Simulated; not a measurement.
**Charge state −1 of V_O in Li2O (Fm-3m)**

Aim: the structure, spin and electronic states of V_O in Li2O (Fm-3m) with charge −1. The model is a cell of 81 host atoms with 1 O taken out.

Calculated with an electronic-structure code; plane-wave PAW DFT, PBEsol and r2SCAN; relaxation and single points of a defect supercell at fixed charge in a uniform background.

Most raw output is cut from this account.

## (1) The starting structure

The cell holds 80 atoms: 54 Li and 26 O. Cell: a = 9.712 Å, b = 9.712 Å, c = 9.712 Å, α = 60.0°, β = 60.0°, γ = 60.0°. It derives from Li2O (space group Fm-3m). Nearest the centre at fractional (0.667, 0.333, 0.667): Li62 at 1.98 Å, Li58 at 1.98 Å, Li44 at 1.98 Å, Li40 at 1.98 Å, Li31 at 1.98 Å, Li34 at 1.98 Å, Li71 at 1.98 Å, Li68 at 1.98 Å. The cell carries charge −1.

Screening for the image-charge correction: ε∞ = 2.94, ε0 = 7.44, from a response run on this crystal (DFPT, PBEsol) at that run's own cell.

The cell's shortest repeat is 9.7 Å.

The total moment is held at 1 μB.

## (2) Geometry, PBEsol

Random displacements of about 0.05 Å break the site symmetry at the start, so that the relaxation can reach a distorted minimum if there is one. Forces are taken at one point at (¼, ¼, ¼). The cell holds 1 electron more than the neutral one, with a uniform background that keeps it neutral on the whole. The electron count is odd, so at least one spin is unpaired; this run locks the moment at 1 μB.

qm1_M1.relax/input.yaml

```yaml
crystal:
  lattice:
    - [0.0, 6.86718926, 6.86718926]
    - [6.86718926, 0.0, 6.86718926]
    - [6.86718926, 6.86718926, 0.0]
  atoms:
    - { symbol: Li, position: [0.25, 0.25, 0.25] }
    - { symbol: Li, position: [0.08333333, 0.08333333, 0.08333333] }
    - { symbol: O, position: [0.0, 0.0, 0.0] }
    - { symbol: Li, position: [0.25, 0.25, 0.58333333] }
    - { symbol: Li, position: [0.08333333, 0.08333333, 0.41666667] }
    - { symbol: O, position: [0.0, 0.0, 0.33333333] }
    - { symbol: Li, position: [0.25, 0.25, 0.91666667] }
    - { symbol: Li, position: [0.08333333, 0.08333333, 0.75] }
    - { symbol: O, position: [0.0, 0.0, 0.66666667] }
    - { symbol: Li, position: [0.25, 0.58333333, 0.25] }
    - { symbol: Li, position: [0.08333333, 0.41666667, 0.08333333] }
    - { symbol: O, position: [0.0, 0.33333333, 0.0] }
    - { symbol: Li, position: [0.25, 0.58333333, 0.58333333] }
    - { symbol: Li, position: [0.08333333, 0.41666667, 0.41666667] }
    - { symbol: O, position: [0.0, 0.33333333, 0.33333333] }
    - { symbol: Li, position: [0.25, 0.58333333, 0.91666667] }
    - { symbol: Li, position: [0.08333333, 0.41666667, 0.75] }
    - { symbol: O, position: [0.0, 0.33333333, 0.66666667] }
    - { symbol: Li, position: [0.25, 0.91666667, 0.25] }
    - { symbol: Li, position: [0.08333333, 0.75, 0.08333333] }
    - { symbol: O, position: [0.0, 0.66666667, 0.0] }
    - { symbol: Li, position: [0.25, 0.91666667, 0.58333333] }
    - { symbol: Li, position: [0.08333333, 0.75, 0.41666667] }
    - { symbol: O, position: [0.0, 0.66666667, 0.33333333] }
    - { symbol: Li, position: [0.25, 0.91666667, 0.91666667] }
    - { symbol: Li, position: [0.08333333, 0.75, 0.75] }
    - { symbol: O, position: [0.0, 0.66666667, 0.66666667] }
    - { symbol: Li, position: [0.58333333, 0.25, 0.25] }
    - { symbol: Li, position: [0.41666667, 0.08333333, 0.08333333] }
    - { symbol: O, position: [0.33333333, 0.0, 0.0] }
    - { symbol: Li, position: [0.58333333, 0.25, 0.58333333] }
    - { symbol: Li, position: [0.41666667, 0.08333333, 0.41666667] }
    - { symbol: O, position: [0.33333333, 0.0, 0.33333333] }
    - { symbol: Li, position: [0.58333333, 0.25, 0.91666667] }
    - { symbol: Li, position: [0.41666667, 0.08333333, 0.75] }
    - { symbol: O, position: [0.33333333, 0.0, 0.66666667] }
    - { symbol: Li, position: [0.58333333, 0.58333333, 0.25] }
    - { symbol: Li, position: [0.41666667, 0.41666667, 0.08333333] }
    - { symbol: O, position: [0.33333333, 0.33333333, 0.0] }
    - { symbol: Li, position: [0.58333333, 0.58333333, 0.58333333] }
    - { symbol: Li, position: [0.41666667, 0.41666667, 0.41666667] }
    - { symbol: O, position: [0.33333333, 0.33333333, 0.33333333] }
    - { symbol: Li, position: [0.58333333, 0.58333333, 0.91666667] }
    - { symbol: Li, position: [0.41666667, 0.41666667, 0.75] }
    - { symbol: O, position: [0.33333333, 0.33333333, 0.66666667] }
    - { symbol: Li, position: [0.58333333, 0.91666667, 0.25] }
    - { symbol: Li, position: [0.41666667, 0.75, 0.08333333] }
    - { symbol: O, position: [0.33333333, 0.66666667, 0.0] }
    - { symbol: Li, position: [0.58333333, 0.91666667, 0.58333333] }
    - { symbol: Li, position: [0.41666667, 0.75, 0.41666667] }
    - { symbol: O, position: [0.33333333, 0.66666667, 0.33333333] }
    - { symbol: Li, position: [0.58333333, 0.91666667, 0.91666667] }
    - { symbol: Li, position: [0.41666667, 0.75, 0.75] }
    - { symbol: O, position: [0.33333333, 0.66666667, 0.66666667] }
    - { symbol: Li, position: [0.91666667, 0.25, 0.25] }
    - { symbol: Li, position: [0.75, 0.08333333, 0.08333333] }
    - { symbol: O, position: [0.66666667, 0.0, 0.0] }
    - { symbol: Li, position: [0.91666667, 0.25, 0.58333333] }
    - { symbol: Li, position: [0.75, 0.08333333, 0.41666667] }
    - { symbol: O, position: [0.66666667, 0.0, 0.33333333] }
    - { symbol: Li, position: [0.91666667, 0.25, 0.91666667] }
    - { symbol: Li, position: [0.75, 0.08333333, 0.75] }
    - { symbol: O, position: [0.66666667, 0.0, 0.66666667] }
    - { symbol: Li, position: [0.91666667, 0.58333333, 0.25] }
    - { symbol: Li, position: [0.75, 0.41666667, 0.08333333] }
    - { symbol: O, position: [0.66666667, 0.33333333, 0.0] }
    - { symbol: Li, position: [0.91666667, 0.58333333, 0.58333333] }
    - { symbol: Li, position: [0.75, 0.41666667, 0.41666667] }
    - { symbol: O, position: [0.66666667, 0.33333333, 0.33333333] }
    - { symbol: Li, position: [0.91666667, 0.58333333, 0.91666667] }
    - { symbol: Li, position: [0.75, 0.41666667, 0.75] }
    - { symbol: Li, position: [0.91666667, 0.91666667, 0.25] }
    - { symbol: Li, position: [0.75, 0.75, 0.08333333] }
    - { symbol: O, position: [0.66666667, 0.66666667, 0.0] }
    - { symbol: Li, position: [0.91666667, 0.91666667, 0.58333333] }
    - { symbol: Li, position: [0.75, 0.75, 0.41666667] }
    - { symbol: O, position: [0.66666667, 0.66666667, 0.33333333] }
    - { symbol: Li, position: [0.91666667, 0.91666667, 0.91666667] }
    - { symbol: Li, position: [0.75, 0.75, 0.75] }
    - { symbol: O, position: [0.66666667, 0.66666667, 0.66666667] }
  host:
    repeats: [3, 3, 3]
    atoms:
      - { symbol: Li, position: [0.75, 0.75, 0.75] }
      - { symbol: Li, position: [0.25, 0.25, 0.25] }
      - { symbol: O, position: [0.0, 0.0, 0.0] }
total_charge: -1
basis:
  ecutwfc: 420
  xc_grid: 2
hamiltonian:
  xc: pbesol
  pseudopotentials: { kind: paw, paw: { folder: soft_1 }, xc_functional: pbe }
kpoints:
  mp_grid: { grid: [1, 1, 1], shift: [0.25, 0.25, 0.25] }
magnetization:
  spin_polarized: true
  initial_magnetization: 1
  spin_locking: { lock_magnetization: hard }
scf:
  occupations: { method: fixed }
  max_iter: 100
output:
  forces: true
  charged_corrections:
    epsilon: 2.94
    static_epsilon: 7.44
    defect_position: [0.666667, 0.333333, 0.666667]
relax:
  f_tol: 0.02
  max_steps: 80
  random_displacement: { amplitude: 0.05, seed: 5457 }
checkpoint:
  write: "../qm1_M1.relax.run"
  compress: false
  write_wavefunctions: true
  write_every: 100000
```

Started as:

```bash
dft run input.yaml --threads 4 --pin off --max-ram 7536MiB --backend cpu --events-out ev --progress --plain --runs-dir out
```

It took 95 s on 4 threads of Arm Neoverse V1, shared host; peak memory 2 GiB; 6.2 min of CPU time.

Step by step:

| step | energy less that of the first step (eV) | largest force component (eV/Å) |
| --- | --- | --- |
| 1 | 0.0000 | 0.6432 |
| 2 | -0.5318 | 0.3682 |
| 3 | -0.8430 | 0.0620 |
| 4 | -0.8471 | 0.0312 |
| 5 | -0.8476 | 0.0299 |
| 6 | -0.8491 | 0.0050 |

The atoms that moved most (Å, from the sites as typed, ahead of the random displacement, the mean shift of all atoms taken out):

| atom | dx | dy | dz | length |
| --- | --- | --- | --- | --- |
| Li31 | -0.080 | -0.080 | -0.081 | 0.139 |
| Li71 | 0.079 | 0.079 | 0.079 | 0.137 |
| O63 | -0.036 | 0.001 | -0.036 | 0.050 |
| Li40 | 0.033 | -0.019 | 0.033 | 0.050 |
| O80 | 0.035 | -0.001 | 0.035 | 0.050 |
| O66 | 0.035 | 0.036 | 0.000 | 0.050 |
| O45 | 0.000 | -0.036 | -0.035 | 0.050 |
| O18 | -0.001 | 0.035 | 0.035 | 0.050 |

The largest force component ends at 0.0050 eV/Å, within the tolerance of 0.02 eV/Å. The energy fell by 0.85 eV, counted from the randomly displaced start.

The atoms nearest to the centre after the run:

| atom | distance (Å) |
| --- | --- |
| Li68 | 2.025 |
| Li58 | 2.027 |
| Li62 | 2.030 |
| Li40 | 2.030 |
| Li44 | 2.030 |
| Li34 | 2.031 |
| Li71 | 2.118 |
| Li31 | 2.123 |

## (3) Single point

Defect states can disperse in a cell of this size, so the energy is taken again at a 2×2×2 shifted mesh, on the relaxed structure. This run also reports how far each state near the gap is spread, and the spin density at the nuclei.

The sampling is now a 2×2×2 shifted mesh.

qm1_M1.point/input.yaml

```yaml
crystal:
  checkpoint: "../qm1_M1.relax.run"
  host: checkpoint
total_charge: -1
basis:
  ecutwfc: 420
  xc_grid: 2
hamiltonian:
  xc: pbesol
  pseudopotentials: { kind: paw, paw: { folder: soft_1 }, xc_functional: pbe }
kpoints:
  mp_grid: { grid: [2, 2, 2], shift: [0.5, 0.5, 0.5] }
magnetization:
  spin_polarized: true
  initial_magnetization: 1
  spin_locking: { lock_magnetization: hard }
scf:
  occupations: { method: fermi_dirac, width: 0.01 }
  max_iter: 100
output:
  forces: true
  eigenvalues: true
  charged_corrections:
    epsilon: 2.94
    static_epsilon: 7.44
    defect_position: [0.666667, 0.333333, 0.666667]
  eigenstates: { localisation: true }
  populations: true
  efg: {}
checkpoint:
  read: "../qm1_M1.relax.run"
  write: "../qm1_M1.point.run"
  compress: false
  write_wavefunctions: false
  write_every: 100000
```

Wall time 2.4 min (4 threads); peak memory 3.4 GiB.

Under PBEsol at a 2×2×2 shifted mesh the largest force component on this structure is 0.15 eV/Å, so it isn't at rest in these settings.

States next to the filling edge at the first k-point, on the run's own zero (eigenstates.tsv). The participation number counts the atoms that a state is spread over, of 80; bands count from 0.

| spin | band | energy (eV) | occupation | participation | largest share on | share |
| --- | --- | --- | --- | --- | --- | --- |
| down | 153 | 2.503 | 1.00 | 31.2 | O21 | 0.06 |
| down | 154 | 2.503 | 1.00 | 31.3 | O33 | 0.06 |
| down | 155 | 2.505 | 1.00 | 29.3 | O33 | 0.06 |
| down | 156 | 2.698 | 1.00 | 30.4 | O60 | 0.05 |
| down | 157 | 2.698 | 1.00 | 30.3 | O42 | 0.04 |
| down | 158 | 5.471 | 1.00 | 11.9 | Li68 | 0.11 |
| down | 159 | 8.201 | 0.00 | 54.3 | Li31 | 0.05 |
| down | 160 | 8.396 | 0.00 | 73.8 | Li31 | 0.02 |
| down | 161 | 8.425 | 0.00 | 73.5 | Li34 | 0.02 |
| down | 162 | 8.426 | 0.00 | 73.6 | Li62 | 0.02 |
| down | 163 | 8.690 | 0.00 | 45.3 | Li40 | 0.05 |
| up | 154 | 2.502 | 1.00 | 31.3 | O21 | 0.06 |
| up | 155 | 2.502 | 1.00 | 31.3 | O33 | 0.06 |
| up | 156 | 2.699 | 1.00 | 30.3 | O60 | 0.05 |
| up | 157 | 2.699 | 1.00 | 30.3 | O42 | 0.05 |
| up | 158 | 5.351 | 1.00 | 12.3 | Li44 | 0.10 |
| up | 159 | 7.996 | 1.00 | 48.2 | Li31 | 0.06 |
| up | 160 | 8.275 | 0.00 | 73.4 | Li70 | 0.02 |
| up | 161 | 8.276 | 0.00 | 71.2 | Li68 | 0.02 |
| up | 162 | 8.277 | 0.00 | 71.4 | Li62 | 0.03 |
| up | 163 | 8.508 | 0.00 | 44.4 | Li44 | 0.06 |
| up | 164 | 8.508 | 0.00 | 44.4 | Li40 | 0.06 |

Under PBEsol at the first k-point of a 2×2×2 shifted mesh, the highest filled state is spin up, spread over 48 of 80 atoms, and the lowest empty one, 0.21 eV above it, is spin down, spread over 54 of 80 atoms.

Löwdin populations of the atoms near the centre, and their excess over far atoms of the same element, which can also hold differences between inequivalent host sites (the log counts sites from 0):

| atom | distance from the centre (Å) | electrons | excess |
| --- | --- | --- | --- |
| Li68 | 2.03 | 2.410 | 0.123 |
| Li58 | 2.03 | 2.409 | 0.122 |
| Li62 | 2.03 | 2.410 | 0.123 |
| Li40 | 2.03 | 2.409 | 0.122 |
| Li44 | 2.03 | 2.410 | 0.123 |
| Li34 | 2.03 | 2.410 | 0.122 |
| Li71 | 2.12 | 2.404 | 0.116 |
| Li31 | 2.12 | 2.403 | 0.116 |

The atoms' spheres hold 0.13 of the 1 μB, none over 0.01 μB.

Contact couplings A = (2/3) μ0 ge μB gN μN ρs / (2S h), for each element's most abundant magnetic isotope:

| atom | isotope | distance from the centre (Å) | contact spin density (e/Å³) | A (MHz) |
| --- | --- | --- | --- | --- |
| O21 | 17O | 5.60 | 0.237 | -21.3 |
| O33 | 17O | 5.60 | 0.237 | -21.3 |
| O63 | 17O | 3.29 | 0.230 | -20.6 |
| O80 | 17O | 3.29 | 0.229 | -20.6 |
| O66 | 17O | 3.29 | 0.228 | -20.5 |
| O45 | 17O | 3.29 | 0.228 | -20.5 |
| O69 | 17O | 3.29 | 0.228 | -20.5 |
| O18 | 17O | 3.28 | 0.228 | -20.5 |
| Li71 | 7Li | 2.12 | 0.0548 | 14.1 |
| Li31 | 7Li | 2.12 | 0.0547 | 14.1 |

## (4) Single point on the relaxed structure, r2SCAN

r2SCAN on the same structure is run to see how far the result rests on the functional, though not on the errors that semilocal functionals share; the sampling changes too, to one point at (¼, ¼, ¼), so differences hold both changes. This run also reports how far each state near the gap is spread, and the spin density at the nuclei.

The sampling is now one point at (¼, ¼, ¼).

qm1_M1.r2scan/input.yaml

```yaml
crystal:
  checkpoint: "../qm1_M1.relax.run"
  host: checkpoint
total_charge: -1
basis:
  ecutwfc: 500
  xc_grid: 2
hamiltonian:
  xc: r2scan
  pseudopotentials: { kind: paw, paw: { folder: soft_1 } }
kpoints:
  mp_grid: { grid: [1, 1, 1], shift: [0.25, 0.25, 0.25] }
magnetization:
  spin_polarized: true
  initial_magnetization: 1
  spin_locking: { lock_magnetization: hard }
scf:
  occupations: { method: fermi_dirac, width: 0.01 }
  max_iter: 100
output:
  forces: true
  eigenvalues: true
  charged_corrections:
    epsilon: 2.94
    static_epsilon: 7.44
    defect_position: [0.666667, 0.333333, 0.666667]
  eigenstates: { localisation: true }
  populations: true
  efg: {}
checkpoint:
  write: "../qm1_M1.r2scan.run"
  compress: false
  write_wavefunctions: false
  write_every: 100000
```

Run time: 95 s. Hardware: 4 threads; peak memory 2.5 GiB; 6.3 min of CPU time.

Under r2SCAN at one point at (¼, ¼, ¼) the largest force component on this structure is 0.13 eV/Å, so it isn't at rest in these settings.

Under r2SCAN at one point at (¼, ¼, ¼), the highest filled state is spin up, spread over 35 of 80 atoms, and the lowest empty one, 0.43 eV above it, is spin down, spread over 71 of 80 atoms.

The atoms' spheres hold 0.22 of the 1 μB, none over 0.02 μB.

Contact couplings A = (2/3) μ0 ge μB gN μN ρs / (2S h), for each element's most abundant magnetic isotope:

| atom | isotope | distance from the centre (Å) | contact spin density (e/Å³) | A (MHz) |
| --- | --- | --- | --- | --- |
| Li71 | 7Li | 2.12 | 0.258 | 66.5 |
| Li31 | 7Li | 2.12 | 0.258 | 66.4 |
| O63 | 17O | 3.29 | 0.483 | -43.4 |
| O80 | 17O | 3.29 | 0.480 | -43.1 |
| O66 | 17O | 3.29 | 0.460 | -41.3 |

From the caveats of place-levels on the PBEsol run of this state at a 2×2×2 shifted mesh, each cut to its opening words:

- charge −1 (1 μB): it parts from the run at its places by a charge that spreads by about 2.6 Å along one vector (1.4 Å or more is wide), by its potential at epsilon 2.94, taken [...]
- charge −1 (1 μB): a band-filling correction moves a carrier to the host's band edge, which changes its energy by -0.378 eV
- charge −1 (1 μB): its alignment with the host at atomic sites is doubtful: the mean over the far sites moves by +0.0810 eV from their farther parts to their nearer, more than [...]
- charge −1 (1 μB): the host's ions (past the first shell or, of a walk that freed a part, those that it held) aren't shown at rest: they stand up to 0.050 Å off their sites, 1.00 [...]
- charge −1 (1 μB): its displacements don't fall off away from the defect: farther atoms stand 0.015 Å off the host's places

## (5) Outcome

```yaml
charge: −1
total_moment: 1.00 μB, locked in the input
energy_gained_in_the_first_finished_relaxation_of_this_state_as_set_up: 0.85 eV, from the randomly displaced start
largest_displacement_from_the_ideal_sites_pbesol: 0.14 Å
atoms_nearest_to_the_centre_pbesol: Li 2.03, Li 2.03, Li 2.03, Li 2.03, Li 2.03, Li 2.03 Å
highest_filled_state_at_the_first_k_point_pbesol_2x2x2_shifted_mesh: spin up, spread over 48 of 80 atoms
lowest_empty_state_at_the_first_k_point_pbesol_2x2x2_shifted_mesh: 0.21 eV above it, spin down, spread over 54 of 80 atoms
highest_filled_state_at_the_first_k_point_r2scan_one_point_at: spin up, spread over 35 of 80 atoms
lowest_empty_state_at_the_first_k_point_r2scan_one_point_at: 0.43 eV above it, spin down, spread over 71 of 80 atoms
```

What this shows: At charge −1 the cell relaxes by 0.85 eV from its start (a figure that depends in part on that start) in its first finished relaxation; after the last one (PBEsol) atoms stand up to 0.14 Å from the ideal sites; at the first k-point (PBEsol, 2×2×2 shifted mesh) the highest filled state is spread over 48 of 80 atoms and the lowest empty one lies 0.21 eV above it. place-levels (PBEsol) holds charge −1 at 1 μB, and puts (0/−1) at 5.02 eV (with band filling) above the valence top, with a gap of 4.88 eV. The energy fell by 0.849 eV from the randomly displaced start; against the sites as typed, Li31 ends farthest off, by 0.14 Å, once the mean shift is taken out. Under PBEsol at a 2×2×2 shifted mesh the largest force component on this structure is 0.15 eV/Å, so it isn't at rest in these settings. Against a neutral run at the same places, place-levels reads the difference in charge as wide (2.61 Å where it is widest against the cell, wide from 1.37 Å); the carrier so read can be that of either run. Under PBEsol at a 2×2×2 shifted mesh, the place-levels run that reads this state adds a band-filling term of -0.38 eV, which it does where it finds carriers beyond a band edge of the host. Under PBEsol the spin or a carrier reads as spread out; as far as it is, those hyperfine couplings shrink as the cell grows and aren't those of a centre alone. Under r2SCAN at one point at (¼, ¼, ¼), the place-levels run that reads this state adds a band-filling term of -0.36 eV, which it does where it finds carriers beyond a band edge of the host. Under r2SCAN the spin or a carrier reads as spread out; as far as it is, those hyperfine couplings shrink as the cell grows and aren't those of a centre alone. Limits (PBEsol results): PBEsol makes the gap too small and tends to spread out bound carriers; force components of up to 0.15 eV/Å remain in a run at the final settings.

[Logs are printed without paths, hosts, clocks, repeated set-up lines and the standing remarks that a program may print on its own settings, such as how far it seeks lower states.]

[Hosts, paths, dates, database ids (printed as entryN), source tags and the programs' standing remarks are cut or masked in the printed files.]

[A defect's name tells the site on which it was built; relaxed atoms can leave that site.]

[For some hosts the program warned that the k-mesh of the response run may be too coarse for force constants and the static dielectric constant; such warnings are not shown here.]
